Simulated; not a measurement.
## From PBEsol to G0W0: PdS2 (layers cut from the bulk crystal)

Wanted: the gap of PdS2 (layers cut from the bulk crystal) with a many-body correction, and the time that it takes.

Method: PBEsol, then G0W0 on it, plane waves, PAW.

## 1. Starting point

The cell holds 12 atoms: 8 S and 4 Pd. Its edges and angles: a = 5.460 Å, b = 5.541 Å, c = 37.000 Å, α = 90.0°, β = 90.0°, γ = 90.0°. It derives from PdS2. Regions: layer 1, 6 atoms (4 S and 2 Pd); layer 2, 6 atoms (4 S and 2 Pd). Vacuum lies along c.

Structure file:

```cif
data_structure
_symmetry_space_group_name_H-M 'P 1'
_symmetry_Int_Tables_number 1
_cell_length_a 5.4600
_cell_length_b 5.5410
_cell_length_c 37.0000
_cell_angle_alpha 90.000
_cell_angle_beta 90.000
_cell_angle_gamma 90.000
_cell_volume 1119.39
loop_
_atom_site_label
_atom_site_type_symbol
_atom_site_fract_x
_atom_site_fract_y
_atom_site_fract_z
_atom_site_occupancy
S1 S 0.39300 0.88800 0.43385 1
S2 S 0.10700 0.38800 0.43385 1
Pd3 Pd 0.50000 0.50000 0.44911 1
Pd4 Pd 0.00000 0.00000 0.44911 1
S5 S 0.60700 0.11200 0.46438 1
S6 S 0.89300 0.61200 0.46438 1
S7 S 0.10700 0.11200 0.53562 1
S8 S 0.39300 0.61200 0.53562 1
Pd9 Pd 0.50000 0.00000 0.55089 1
Pd10 Pd 0.00000 0.50000 0.55089 1
S11 S 0.60700 0.38800 0.56615 1
S12 S 0.89300 0.88800 0.56615 1
```

The start is a generated structure, not a measured one. At the settings of the band run the largest force is still 0.07 eV/Å. The default PAW set here is soft_2. Its files were made with PBE. The Coulomb interaction is cut off across the vacuum.

## 2. Relaxing the structure

The structure is relaxed first.

This step: DFT, PBEsol-D3(BJ), plane waves, PAW.

File input.yaml:

```yaml
crystal:
  lattice:
    - [5.46, 0.0, 0.0]
    - [0.0, 5.541, 0.0]
    - [0.0, 0.0, 37.0]
  atoms:
    - { symbol: S, position: [0.393, 0.888, 0.4338493207] }
    - { symbol: S, position: [0.107, 0.388, 0.4338493207] }
    - { symbol: Pd, position: [0.5, 0.5, 0.4491148643] }
    - { symbol: Pd, position: [0.0, 0.0, 0.4491148643] }
    - { symbol: S, position: [0.607, 0.112, 0.4643804078] }
    - { symbol: S, position: [0.893, 0.612, 0.4643804078] }
    - { symbol: S, position: [0.107, 0.112, 0.5356195922] }
    - { symbol: S, position: [0.393, 0.612, 0.5356195922] }
    - { symbol: Pd, position: [0.5, 0.0, 0.5508851357] }
    - { symbol: Pd, position: [0.0, 0.5, 0.5508851357] }
    - { symbol: S, position: [0.607, 0.388, 0.5661506793] }
    - { symbol: S, position: [0.893, 0.888, 0.5661506793] }
  periodic: [true, true, false]
kpoints:
  mp_grid: { grid: [4, 4, 1] }
hamiltonian:
  xc: pbesol
  dispersion: d3bj
scf:
  occupations: { method: fermi_dirac, width: 0.02 }
relax:
  f_tol: 0.01
  max_steps: 100
  cell: {}
```

On the command line:

```console
> dft run input.yaml --threads 4 --pin off --max-ram 17510MiB --backend cpu --events-out ev --progress --plain --runs-dir out
```

Numbers of over 12 decimals in the logs are rounded to 6 here.

What it wrote:

```text
Engine: dft, aarch64-unknown-linux-gnu
Pseudopotentials: kind: paw
Pseudopotential: S, paw, valence charge 6, recommended cutoff 420 eV (normal), S.paw
Pseudopotential: Pd, paw, valence charge 18, recommended cutoff 420 eV (normal), Pd.paw
Functional definition: PBEsol
  exchange = pbesol_x
  correlation = pbesol_c
Crystal: 12 atoms, lattice volume = 1119.393 Å³
Basis set: ecut = 420 eV, 21831 PW (Γ), exchange–correlation on 80×80×500 points (8 copies of the dense FFT grid, shifted against one another)
Bands: 72, of which v1, the nominal top of the filled ones, is band 60 counted from 1 (59 counted from 0)
Symmetry: 4 space group operations
Space group: Pca21 (ITA 29), of the structure as read, at distance tolerance 1.0e-4 Å
k-points: 9 of 16 (time reversal used)
Non-local potential: S, projectors of the file, l = 0: 2, l = 1: 2, l = 2: 2
Non-local potential: Pd, projectors of the file, l = 0: 2, l = 1: 2, l = 2: 2, l = 3: 1
PAW form: soft (Blöchl's): semilocal exchange-correlation on the pseudo side does not see the compensation charge
PAW frozen core: S, regenerated for the run's functional, and the local potential with it (the file was generated under x = pbe(κ = 0.804, μ = 0.219515), c = pbe(β = 0.066725))
PAW frozen core: Pd, regenerated for the run's functional, and the local potential with it (the file was generated under x = pbe(κ = 0.804, μ = 0.219515), c = pbe(β = 0.066725))
PAW one-centre angular grid: S, 110 points (default); XC on 64 Gauss nodes
PAW one-centre angular grid: Pd, 590 points (default); XC on 64 Gauss nodes
Initial density: superposition of atomic densities (neutral atoms: chi_scale 0, normalization atom), corrected by the library's trained network
Initial wavefunctions: pseudopotential atomic-orbital guess
Functional: x = pbesol(κ = 0.804, μ = 0.123457), c = pbesol(β = 0.046)
SCF iter   1: F=—  HF=-34712.000838 eV  |F-HF|=—  |Δ(HF+E_count)|=         —  Δρ=3.35e-3  dr2=1.12e-1  ethr=1.77e-3  ⟨swp⟩=16.7  Hψ=4808  notcnv=0  defer=3
preconditioner: auto → Resta (q_TF=auto, 1.880 Å⁻¹)  ε∞=2.5  [insulator: Δε(μ)=0.525 eV  Ē_g=8.415 eV  σ=0.020 eV  W_gap=1.00  n_scr=134 (ndim 8)  ℏωp=10.4 eV  f_vac=0.773  D(μ)=0.00/eV (n_scr^D=0)  ε∞_Penn≈2.5  vacuum switching on, ρ_ref=5.1e-3 e/Å³]
SCF iter   2: F=—  HF=-34711.982705 eV  |F-HF|=—  |Δ(HF+E_count)|=   1.81e-2  Δρ=1.73e-3  dr2=3.71e-2  ethr=9.34e-5  ⟨swp⟩=3.9  Hψ=1639  notcnv=0  defer=40
SCF iter   3: F=—  HF=-34711.978162 eV  |F-HF|=—  |Δ(HF+E_count)|=   4.54e-3  Δρ=1.00e-3  dr2=9.98e-3  ethr=3.09e-5  ⟨swp⟩=3.3  Hψ=1448  notcnv=0  defer=40
SCF iter   4: F=—  HF=-34711.977260 eV  |F-HF|=—  |Δ(HF+E_count)|=   9.01e-4  Δρ=3.82e-4  dr2=1.35e-3  ethr=8.32e-6  ⟨swp⟩=2.8  Hψ=1060  notcnv=0  defer=40
SCF iter   5: F=—  HF=-34711.977323 eV  |F-HF|=—  |Δ(HF+E_count)|=   6.32e-5  Δρ=6.39e-5  dr2=6.37e-5  ethr=1.13e-6  ⟨swp⟩=3.2  Hψ=1326  notcnv=0  defer=40
SCF iter   6: F=—  HF=-34711.976883 eV  |F-HF|=—  |Δ(HF+E_count)|=   4.40e-4  Δρ=2.13e-5  dr2=5.38e-6  ethr=5.31e-8  ⟨swp⟩=3.9  Hψ=1410  notcnv=0  defer=40
SCF iter   7: F=—  HF=-34711.976886 eV  |F-HF|=—  |Δ(HF+E_count)|=   3.19e-6  Δρ=6.43e-6  dr2=5.98e-7  ethr=4.49e-9  ⟨swp⟩=3.1  Hψ=1223  notcnv=0  defer=40
SCF iter   8: F=-34711.976887 eV  HF=-34711.976887 eV  |F-HF|=3.64e-8  |Δ(HF+E_count)|=   3.96e-7  Δρ=2.04e-6  dr2=4.75e-8  ethr=8.33e-11  ⟨swp⟩=6.9  Hψ=3177  notcnv=0
SCF 1 converged in 8 iterations: F = -34711.976887 eV  dr2 = 4.75e-8
  greatest PAW one-centre occupation: 0.999 electrons in one spin orbital (limit 2), on the Pd atom at site 9 (counted from 0), in its partial waves of l = 0
relax step   1: F+E_penalty+E_count = -34711.97688691 eV  Δ(F+E_penalty+E_count) = +0.000e0 eV  max|allowed force component| = 6.536e-1 eV/Å  Δτ_max = 0.0000 Å  P = -0.299 N/m  Ω = 1119.393 Å³  fix = [c, alpha, beta]  reactions: c +0.000 N/m  (8 SCF iters, dr2 threshold 1.00e-7 eV, accepted)
[...]
relax step   2: F+E_penalty+E_count = -34712.23725211 eV  Δ(F+E_penalty+E_count) = -2.604e-1 eV  max|allowed force component| = 2.328e-1 eV/Å  Δτ_max = 0.1958 Å  P = +0.336 N/m  Ω = 1099.540 Å³  energy of the carried Pulay correction = +8.095e-4 eV  fix = [c, alpha, beta]  reactions: c +0.000 N/m  (9 SCF iters, dr2 threshold 1.20e-6 eV, accepted)
[...]
relax step   3: F+E_penalty+E_count = -34712.13394078 eV  Δ(F+E_penalty+E_count) = +1.033e-1 eV  max|allowed force component| = 4.602e-1 eV/Å  Δτ_max = 0.1138 Å  P = -0.272 N/m  Ω = 1092.004 Å³  energy of the carried Pulay correction = +1.121e-3 eV  fix = [c, alpha, beta]  (10 SCF iters, dr2 threshold 1.20e-6 eV, rejected (line search))
[...]
relax step   4: F+E_penalty+E_count = -34712.26278647 eV  Δ(F+E_penalty+E_count) = -2.553e-2 eV  max|allowed force component| = 1.465e-2 eV/Å  Δτ_max = 0.0328 Å  P = +0.062 N/m  Ω = 1095.897 Å³  energy of the carried Pulay correction = +9.596e-4 eV  fix = [c, alpha, beta]  reactions: c +0.000 N/m  (12 SCF iters, accepted)
[...]
relax step   5: F+E_penalty+E_count = -34712.26302619 eV  Δ(F+E_penalty+E_count) = -2.397e-4 eV  max|allowed force component| = 8.183e-3 eV/Å  Δτ_max = 0.0079 Å  P = +0.022 N/m  Ω = 1095.316 Å³  energy of the carried Pulay correction = +9.836e-4 eV  fix = [c, alpha, beta]  reactions: c +0.000 N/m  (8 SCF iters, dr2 threshold 1.34e-8 eV, accepted)
[...]
relax step   6: F+E_penalty+E_count = -34712.26208923 eV  Δ(F+E_penalty+E_count) = +9.370e-4 eV  max|allowed force component| = 8.190e-3 eV/Å  Δτ_max = 0.0000 Å  P = +0.023 N/m  Ω = 1095.316 Å³  fix = [c, alpha, beta]  reactions: c +0.000 N/m  stress off target by 4.50e-2 N/m on what of the cell is left free  SCF on the basis re-selected at this cell (its energy is not comparable with the rows above)  (7 SCF iters)
basis re-selected at this cell: Δ(F+E_penalty+E_count) = +9.370e-4 eV, ΔP = +0.001 N/m vs the last step (what re-selecting the basis moved, of the pressure what is left beyond the Pulay correction that the steps carried, after the strain that the cell walked since its last selection, with what the two solves' SCF thresholds leave and, on support functions, any second-order correction that the steps lacked; it is no m [...]
SCF converged after 7 iterations
Free energy (F): -34712.262089 eV
Harris-Foulkes:  -34712.262089 eV  (|F-HF|=8.73e-11)
Internal energy: -34712.262089 eV  (E = F + TS)
E sigma→0 (E₀):  -34712.262089 eV
Entropy (-TS):   -0.000000 eV (-0.000 meV/atom)
Fermi energy:    -4.751999 eV
--- Per-component energies (eV) ---
  E_band       = -2998.017177
  E_kinetic    = 2912.452936
  E_local      = -326606.446007  (includes V_loc(G=0)·N_el)
  E_nonlocal   = 1105.659208
  E_hartree    = 161246.444395
  E_xc         = -1439.971654
  E_vxc        = -1544.062350  (∫ρ·V_xc dr)
  E_paw        = -19412.504529  (= ΣΔE_a)
  E_vpaw       = -1358.509671  (= ΣTr[D̂ρ^β])
  E_aug_tail   = 0.000805  (compensation charges beyond the density's cutoff)
  E_ewald      = 147483.187354
  E_disp       = -2.790288  (pairwise vdW)
  E_core_change = 1.705691  (= ΣΔE_core)
  E_smearing   = -0.000000  (= −TS)
  E_closure    = 0.000000  (closes the sum)
  Σ components = -34712.262089   (vs F -34712.262089, Δ=0.00e0)
--- Forces (eV/Å), atoms counted from 1 ---
  atom   1  S      0.00257609    -0.00164577     0.00079609
  atom   2  S     -0.00257609    -0.00164577     0.00079609
  atom   3  Pd    -0.00299541     0.00819052     0.00142902
  atom   4  Pd     0.00299541     0.00819052     0.00142902
  atom   5  S      0.00184137    -0.00654462    -0.00206397
  atom   6  S     -0.00184137    -0.00654462    -0.00206397
  atom   7  S      0.00184137    -0.00654462     0.00206397
  atom   8  S     -0.00184137    -0.00654462     0.00206397
  atom   9  Pd     0.00299541     0.00819052    -0.00142902
  atom  10  Pd    -0.00299541     0.00819052    -0.00142902
  atom  11  S     -0.00257609    -0.00164577    -0.00079609
  atom  12  S      0.00257609    -0.00164577    -0.00079609
  max |Σ_I F_I| component: 5.31e-7 eV/Å
--- 2D stress c σ (N/m, compression-positive) ---
        0.044951       0.000000       0.000000
        0.000000       0.000535       0.000000
        0.000000       0.000000       0.000000
  P = ½ c Tr σ = 0.0227 N/m
--- Relaxed structure (5 steps of the walk, 4 accepted, 1 SCFs on fresh bases) ---
  F+E_penalty+E_count = -34712.26208923 eV   max|allowed force component| = 8.190e-3 eV/Å   (the final SCF, on the basis selected at the relaxed cell)
  cell:  # Å, volume = 1095.3156 Å³
    - [5.395983, 0.0, 0.0]
    - [0.0, 5.486141, 0.0]
    - [0.0, 0.0, 37.0]
  atoms:
    - { symbol: S, position: [0.394720, 0.888092, 0.435085] }
    - { symbol: S, position: [0.105280, 0.388092, 0.435085] }
    - { symbol: Pd, position: [0.495391, 0.501752, 0.454395] }
    - { symbol: Pd, position: [0.00460875, 0.00175204, 0.454395] }
    - { symbol: S, position: [0.604355, 0.110156, 0.469462] }
    - { symbol: S, position: [0.895645, 0.610156, 0.469462] }
    - { symbol: S, position: [0.104355, 0.110156, 0.530538] }
    - { symbol: S, position: [0.395645, 0.610156, 0.530538] }
    - { symbol: Pd, position: [0.504609, 0.00175204, 0.545605] }
    - { symbol: Pd, position: [-0.00460875, 0.501752, 0.545605] }
    - { symbol: S, position: [0.605280, 0.388092, 0.564915] }
    - { symbol: S, position: [0.894720, 0.888092, 0.564915] }
```

The job ended after 1.8 min (4 threads of Arm Neoverse V1, shared host; peak memory 2 GiB; 6.8 min of CPU time).

Relaxation path:

```
step  energy less that of the first step (eV)  largest force component (eV/Å)  volume (Å³)
   1                                   0.0000                          0.6536      1119.39
   2                                  -0.2604                          0.2328      1099.54
   3                                  -0.1571                          0.4602      1092.00
   4                                  -0.2859                          0.0147      1095.90
   5                                  -0.2861                          0.0082      1095.32
  6*                                  -0.2852                          0.0082      1095.32
```

Relaxation steps marked * repeat the geometry before them on a plane-wave basis chosen anew for their cell, so energy and pressure can jump there. Relaxation step 3 was tried and not accepted.

The run keeps the 4 symmetry operations that it works with, so distortions that break them were not tested.

```
cell as run  before  after  change
      a (Å)   5.460  5.396  -1.2 %
      b (Å)   5.541  5.486  -1.0 %
```

The atoms that moved most (Å, along periodic axes as changes of fractional coordinates times the final cell, across vacuum about the mean position):

```
atom      dx      dy      dz  length
 Pd9   0.025   0.010  -0.195   0.197
Pd10  -0.025   0.010  -0.195   0.197
 Pd4   0.025   0.010   0.195   0.197
 Pd3  -0.025   0.010   0.195   0.197
  S5  -0.014  -0.010   0.188   0.189
  S6   0.014  -0.010   0.188   0.189
  S8   0.014  -0.010  -0.188   0.189
  S7  -0.014  -0.010  -0.188   0.189
```

## 3. The PBEsol band structure

Levels along a band path and on the mesh show where this functional puts the band edges.

This step: DFT, PBEsol, plane waves, PAW.

The cell differs from the one that the last finished run ended in (c 37.000 → 32.800 Å).

File input.yaml:

```yaml
crystal:
  lattice:
    - [5.3959831651, 0.0, 0.0]
    - [0.0, 5.4861408946, 0.0]
    - [0.0, 0.0, 32.8]
  atoms:
    - { symbol: S, position: [0.3947201669, 0.8880918324, 0.4267730132] }
    - { symbol: S, position: [0.1052798331, 0.3880918324, 0.4267730132] }
    - { symbol: Pd, position: [0.4953912482, 0.5017520387, 0.4485558167] }
    - { symbol: Pd, position: [0.0046087518, 0.0017520387, 0.4485558167] }
    - { symbol: S, position: [0.6043545363, 0.1101561289, 0.4655518103] }
    - { symbol: S, position: [0.8956454637, 0.6101561289, 0.4655518103] }
    - { symbol: S, position: [0.1043545363, 0.1101561289, 0.5344481897] }
    - { symbol: S, position: [0.3956454637, 0.6101561289, 0.5344481897] }
    - { symbol: Pd, position: [0.5046087518, 0.0017520387, 0.5514441833] }
    - { symbol: Pd, position: [-0.0046087518, 0.5017520387, 0.5514441833] }
    - { symbol: S, position: [0.6052798331, 0.3880918324, 0.5732269868] }
    - { symbol: S, position: [0.8947201669, 0.8880918324, 0.5732269868] }
  periodic: [true, true, false]
kpoints:
  mp_grid: { grid: [4, 4, 1] }
  band_path:
    path: [[0, 0, 0], [0.5, 0, 0], [0.5, 0.5, 0], [0, 0.5, 0], [0, 0, 0]]
    npoints: 10
hamiltonian:
  xc: pbesol
scf:
  occupations: { method: fermi_dirac, width: 0.02 }
  n_extra_bands: 8
output:
  eigenvalues: true
  forces: true
  stress: true
  write_density: true
  write_potential: true
  elf: true
  volumetric_format: npy
```

What it wrote:

```text
[...]
Crystal: 12 atoms, lattice volume = 970.982 Å³
Basis set: ecut = 420 eV, 18917 PW (Γ), exchange–correlation on 80×80×450 points (8 copies of the dense FFT grid, shifted against one another)
Bands: 68, of which v1, the nominal top of the filled ones, is band 60 counted from 1 (59 counted from 0)
Symmetry: 4 space group operations
[...]
k-points: 9 of 16 (time reversal used)
[...]
SCF iter   1: F=—  HF=-34709.498971 eV  |F-HF|=—  |Δ(HF+E_count)|=         —  Δρ=3.42e-3  dr2=1.04e-1  ethr=1.77e-3  ⟨swp⟩=17.9  Hψ=4711  notcnv=0
[...]
SCF iter   8: F=-34709.471805 eV  HF=-34709.471805 eV  |F-HF|=1.78e-8  |Δ(HF+E_count)|=   1.97e-7  Δρ=2.98e-6  dr2=5.35e-8  ethr=8.33e-11  ⟨swp⟩=21.7  Hψ=7999  notcnv=0
SCF 1 converged in 8 iterations: F = -34709.471805 eV  dr2 = 5.35e-8
[...]
NSCF: frozen V_eff on 41 k-points
SCF converged after 8 iterations
Free energy (F): -34709.471805 eV
[...]
Internal energy: -34709.471805 eV  (E = F + TS)
E sigma→0 (E₀):  -34709.471805 eV
Entropy (-TS):   -0.000000 eV (-0.000 meV/atom)
Fermi energy:    -4.751944 eV
[...]
--- Forces (eV/Å), atoms counted from 1 ---
  atom   1  S      0.00203672    -0.00055707    -0.07036926
  atom   2  S     -0.00203672    -0.00055707    -0.07036926
  atom   3  Pd    -0.00644352     0.00720338    -0.06710192
  atom   4  Pd     0.00644352     0.00720338    -0.06710192
  atom   5  S     -0.00077021    -0.00665096    -0.04167082
  atom   6  S      0.00077021    -0.00665096    -0.04167082
  atom   7  S     -0.00077021    -0.00665096     0.04167082
  atom   8  S      0.00077021    -0.00665096     0.04167082
  atom   9  Pd     0.00644352     0.00720338     0.06710192
  atom  10  Pd    -0.00644352     0.00720338     0.06710192
  atom  11  S     -0.00203672    -0.00055707     0.07036926
  atom  12  S      0.00203672    -0.00055707     0.07036926
  max |Σ_I F_I| component: 1.86e-5 eV/Å
--- 2D stress c σ (N/m, compression-positive) ---
        1.622584       0.000000       0.000000
        0.000000       1.574583       0.000000
        0.000000       0.000000       0.000000
  P = ½ c Tr σ = 1.5986 N/m
--- Band table (eV; the first three rows and the last of 9) ---
  k-point 0: bands = [... 56 lower, -6.3999, -6.0364, -5.9808, -5.0726, -3.6634, -3.6484, -3.4647, -3.0892, ... 4 higher]
  k-point 1: bands = [... 56 lower, -6.3884, -6.2230, -5.9030, -5.2247, -3.8545, -3.8537, -3.5885, -3.4809, ... 4 higher]
  k-point 2: bands = [... 56 lower, -5.8484, -5.8484, -5.7017, -5.7017, -3.8791, -3.8791, -3.8577, -3.8577, ... 4 higher]
  k-point 8: bands = [... 56 lower, -6.0772, -6.0772, -6.0772, -6.0772, -4.4045, -4.4045, -4.4045, -4.4045, ... 4 higher]
```

Wall time 66 s (4 threads); peak memory 2.8 GiB.

Numbers from this step:

- filled bands: 60
- gap: 0.6227 eV
- valence top at: Γ
- conduction bottom at: k = (0.400, 0.500, 0.000)
- least direct gap: 1.165 eV
- cell height: 32.8 Å
- thickness between outer atoms: 4.804 Å
- ionisation potential (top face): 5.073 eV
- electron affinity (top face): 4.450 eV

Over mesh and path the gap is 0.623 eV, from k = Γ to k = (0.400, 0.500, 0.000). The least direct gap found is 1.165 eV, at k = (0.300, 0.000, 0.000).

Electronic bands along the path, in eV, zero at the top of the highest nominally filled band:

```
  point  band 57  band 58  band 59  band 60  band 61  band 62  band 63  band 64
      Γ    -1.33    -0.96    -0.91     0.00     1.41     1.42     1.61     1.98
halfway    -1.28    -1.20    -0.75    -0.07     1.11     1.22     1.48     1.83
      X    -0.73    -0.73    -0.46    -0.46     1.01     1.01     1.11     1.11
halfway    -1.03    -1.03    -0.63    -0.63     0.94     0.94     1.08     1.08
      S    -1.00    -1.00    -1.00    -1.00     0.67     0.67     0.67     0.67
halfway    -0.98    -0.98    -0.92    -0.92     0.82     0.82     1.02     1.02
      Y    -0.78    -0.78    -0.63    -0.63     1.19     1.19     1.21     1.21
halfway    -1.32    -1.15    -0.83    -0.15     1.22     1.22     1.48     1.59
      Γ    -1.33    -0.96    -0.91     0.00     1.41     1.42     1.61     1.98
```

Valence density in the ca plane at fractional y = 0.002, with atoms of Pd within 0.2 Å of it. It is the smooth field of the valence electrons, not physical close to the nuclei.

Values in e/Å³, 8 rows by 16 columns, each cell a mean:
```
 0  0  0  0  0  0  0  1  7  1  0  0  1  0  0  0
 0  0  0  0  0  0  0  0  1  0  0  0  1  0  0  0
 0  0  0  0  0  0  0  0  1  1  0  1  1  0  0  0
 0  0  0  0  0  0  0  0  1  1  0  7  6  0  0  0
 0  0  0  0  0  0  0  1  1  0  0  4  4  0  0  0
 0  0  0  0  0  0  0  1  1  0  0  1  0  0  0  0
 0  0  0  0  0  0  0  0  2  0  0  1  0  0  0  0
 0  0  0  0  0  0  0  1 10  2  0  1  1  0  0  0
```
Columns run along c (16.0 Å, from fractional 0.19 to 0.68 of the cell), rows up along a (5.4 Å). Atoms in or near the plane, at fractional coordinates: Pd at (0.45, 0.00), Pd at (0.55, 0.50).

Electrostatic potential energy in the ca plane at fractional y = 0.002, with atoms of Pd within 0.2 Å of it. With pseudopotentials it is smooth inside the atoms' cores, unlike the true potential.

Ten even steps from '0' (-46 eV) to '9' (0 eV), each cell a mean:
```
99999999998500017999877522689999999999999999
99999999999741258999998511589999999999999999
99999999999987788999998755799999999999999999
99999999999998667899998778899999999999999999
99999999999986324899864368999999999999999999
99999999999885213799720016999999999999999999
99999999998666436898600005899999999999999999
99999999985235778999610016999999999999999999
99999999985125899999852248999999999999999999
99999999987457899999877789999999999999999999
99999999998877899998767899999999999999999999
99999999999854479997423789999999999999999999
99999999999500027997302688999999999999999999
99999999998400006998534666899999999999999999
```
Columns run along c (16.0 Å, from fractional 0.30 to 0.79 of the cell; values clipped at the 3rd and 97th percentile), rows up along a (5.4 Å). Atoms in or near the plane, at fractional coordinates: Pd at (0.45, 0.00), Pd at (0.55, 0.50).

(Part 1 of 2 ends here.)

[Paths, hosts, dates, memory and timing lines, banners, echoed tables and standing remarks are left out of the program output.]

[Logs are printed without paths, hosts, clocks, repeated set-up lines and the standing remarks that a program may print on its own settings, such as how far it seeks lower states.]

[Runs of the session that timed out or met a known fault of the program may be left out.]

[Cells called generated may have been cut or substituted from an entry of the Crystallography Open Database or the Materials Project.]

[Hosts, paths, dates, database ids (printed as entryN), source tags and the programs' standing remarks are cut or masked in the printed files.]
